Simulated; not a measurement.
# YCr2Si2: which magnetic order is lowest, part 2 of 2

Wanted: the moments of YCr2Si2 and the energy of each order that was tried.

Plane-wave spin-polarised DFT; first run at PBEsol; each input names its own settings.

So far, largest site moment (μB): step 2 (order 1, typed as ferro ++) 0.558; step 3 (antiferromagnetic, start moments [0.0, 2.5, -2.5, 0.0, 0.0] μB …) 1.68.

## 4. Order 3, typed as antiferro q=(1/2,1/2,1/2) +−−+

Level of this step: PBEsol; plane-wave spin-polarised DFT, collinear, default PAW files, self-consistent single point.

Wavevectors q are in fractions of the reciprocal vectors of the first cell as typed.

The cell is doubled to 10 atoms to hold this order.

The input, input.yaml:

```yaml
crystal:
  lattice:
    - [-3.854066, 3.854066, 10.706088]
    - [0.0, 0.0, 10.706088]
    - [0.0, 3.854066, 0.0]
  atoms:
    - { symbol: "Y", position: [0.0, 0.0, 0.0] }
    - { symbol: "Y", position: [0.5, 0.0, 0.0] }
    - { symbol: Cr, position: [0.0, 0.25, 0.5], spin: 2.5 }
    - { symbol: Cr, position: [0.5, 0.25, 0.5], spin: -2.5 }
    - { symbol: Cr, position: [0.5, 0.75, 0.5], spin: -2.5 }
    - { symbol: Cr, position: [0.0, 0.75, 0.5], spin: 2.5 }
    - { symbol: Si, position: [0.0, 0.615627, 0.0] }
    - { symbol: Si, position: [0.5, 0.615627, 0.0] }
    - { symbol: Si, position: [0.0, 0.384373, 0.0] }
    - { symbol: Si, position: [0.5, 0.384373, 0.0] }
magnetization:
  spin_polarized: true
kpoints:
  mp_grid: { grid: [7, 14, 14] }
hamiltonian:
  xc: pbesol
scf:
  occupations: { method: fermi_dirac, width: 0.1 }
  lower_state_search: "off"
checkpoint:
  write: ground.run
  compress: false
  write_wavefunctions: false
  write_every: 100000
```

Command:

```sh
dft run input.yaml --threads 4 --pin off --max-ram 8192MiB --backend cpu --events-out ev --progress --plain --runs-dir out
```

Numbers of over 12 decimals in the logs are rounded to 6 here.

Log:

```text
[...]
Crystal: 10 atoms, lattice volume = 159.026 Å³
Basis set: ecut = 420 eV, 3099 PW (Γ), FFT grids on a1−a2−a3, a2, a3
Bands: 63, of which v1, the nominal top of the filled ones, is band 47 counted from 1 (46 counted from 0)
Symmetry: 16 space group operations
[...]
k-points: 144 of 1372
[...]
Starting moments: Σ|m| = 10 μB on 4 of 10 sites
[...]
Free energy (F): -23477.745839 eV
[...]
Internal energy: -23477.485630 eV  (E = F + TS)
E sigma→0 (E₀):  -23477.615735 eV
Entropy (-TS):   -0.260209 eV (-26.021 meV/atom)
Fermi energy:    12.886997 eV
[...]
[key lines of the parts left out:]
SCF converged after 16 iterations
Magnetization: -0.0000 μB (47.0000 up, 47.0000 down)
```

Run time: 84 s. Hardware: 4 threads of Arm Neoverse V1, shared host; peak memory 2 GiB; 5.5 min of CPU time.

Site moment by atom:

```
atom  site moment (μB)
  Y1              0.00
  Y2              0.00
 Cr3              1.21
 Cr4             -1.21
 Cr5             -1.21
 Cr6              1.21
 Si7              0.00
 Si8              0.00
 Si9              0.00
Si10              0.00
```

The run ends antiferromagnetic, with moments up to 1.21 μB, 15.4 meV an atom below the first run in free energy.

## 5. Order 4, typed as antiferro q=(0,0,1/2) +−−+

The density is converged from the given moments; the state reached depends on that start.

This order needs a doubled cell of 10 atoms.

This run holds the same structure in another cell (a 12.014 → 6.007 Å, b 10.706 → 6.007 Å, c 3.854 → 12.014 Å, α 90.0 → 142.6°, β 71.3 → 142.6°, γ 27.0 → 54.0°).

input.yaml, the sections that differ from step 4:

```yaml
crystal:
  lattice:
    - [-1.927033, 1.927033, 5.353044]
    - [1.927033, -1.927033, 5.353044]
    - [3.854066, 3.854066, -10.706088]
  atoms:
    - { symbol: "Y", position: [0.0, 0.0, 0.0] }
    - { symbol: "Y", position: [0.0, 0.0, 0.5] }
    - { symbol: Cr, position: [0.75, 0.25, 0.25], spin: 2.5 }
    - { symbol: Cr, position: [0.75, 0.25, 0.75], spin: -2.5 }
    - { symbol: Cr, position: [0.25, 0.75, 0.25], spin: -2.5 }
    - { symbol: Cr, position: [0.25, 0.75, 0.75], spin: 2.5 }
    - { symbol: Si, position: [0.615627, 0.615627, 0.0] }
    - { symbol: Si, position: [0.615627, 0.615627, 0.5] }
    - { symbol: Si, position: [0.384373, 0.384373, 0.0] }
    - { symbol: Si, position: [0.384373, 0.384373, 0.5] }
kpoints:
  mp_grid: { grid: [14, 14, 7] }
# magnetization, hamiltonian, scf, checkpoint: as in step 4
```

Log:

```text
[...]
Crystal: 10 atoms, lattice volume = 159.026 Å³
Basis set: ecut = 420 eV, 3099 PW (Γ), FFT grids on a1+a2+a3, a2, −a1+a2
Bands: 63, of which v1, the nominal top of the filled ones, is band 47 counted from 1 (46 counted from 0)
Symmetry: 8 space group operations
[...]
k-points: 228 of 1372
[...]
Starting moments: Σ|m| = 10 μB on 4 of 10 sites
[...]
Free energy (F): -23477.539795 eV
[...]
Internal energy: -23477.164579 eV  (E = F + TS)
E sigma→0 (E₀):  -23477.352187 eV
Entropy (-TS):   -0.375216 eV (-37.522 meV/atom)
Fermi energy:    12.930933 eV
[...]
[key lines of the parts left out:]
SCF converged after 22 iterations
Magnetization: 0.0000 μB (47.0000 up, 47.0000 down)
```

Run time: 87 s. Hardware: 4 threads; peak memory 2.5 GiB; 5.7 min of CPU time.

The run ends non-magnetic by the rule used here (no moment over 0.15 μB; the largest is 0.000), 5.22 meV an atom above the first run in free energy.

## 6. Ranking

Lowest of the starts tried; no proof of the ground state; «order kept» is no where a typed moment turned over or fell under 0.15 μB. Ranking, by row:

```
                   typed order        final state  order kept  energy over the lowest (meV an atom)  energy (meV a magnetic atom)  largest moment (μB)  net moment (μB a cell)  atoms
                  antiferro +-  antiferromagnetic         yes                                     0                             0                 1.68                       0      5
antiferro q=(1/2,1/2,1/2) +--+  antiferromagnetic         yes                                 24.84                         62.09                1.213                       0     10
                      ferro ++      ferromagnetic         yes                                 40.22                         100.5                0.558                   1.162      5
    antiferro q=(0,0,1/2) +--+       non-magnetic          no                                 45.44                         113.6                    0                       0     10
```

## 7. Summary of results

| Quantity | Value |
| --- | --- |
| lowest state found | antiferromagnetic (typed antiferro +−) |
| largest site moment in that state | 1.68 μB |
| net moment a cell in that state | 0 μB |
| next state | antiferromagnetic, 62.1 meV a magnetic atom higher |

Of the runs that finished, the antiferromagnetic state from the start «antiferro +−» lies lowest, with moments up to 1.68 μB, 62 meV a magnetic atom below the next, another antiferromagnetic state. 1 of 4 starts lost or turned typed moments, so their energies belong to the state reached, not the one typed. These are free energies at a smearing of 0.1 eV; extrapolated to zero width the step to the next state is 76.0 meV a magnetic atom.

What this leaves open: Only free energies at a smearing of 0.1 eV are compared; with states at the Fermi level the differences shift at zero width. Only 4 distinct end states were reached, which is no proof of the ground state: further patterns and wavevectors are not in the ranking. The cell is a computed entry of a database, at its computed volume; whether it is the phase that this substance takes at low temperature was not checked, so the results belong to this structure alone. The program's own search for lower states was off in the run that this rests on.

[Logs and program files are shortened in this print: banners, set-up blocks, solver, clock and traceback lines can be left out without a mark of their own.]

[Logs are printed without paths, hosts, clocks, repeated set-up lines and the standing remarks that a program may print on its own settings, such as how far it seeks lower states.]

[Hosts, paths, dates, database ids (printed as entryN), source tags and the programs' standing remarks are cut or masked in the printed files.]

[Where a cell is said to come from a database of computed structures, the database is the Materials Project.]
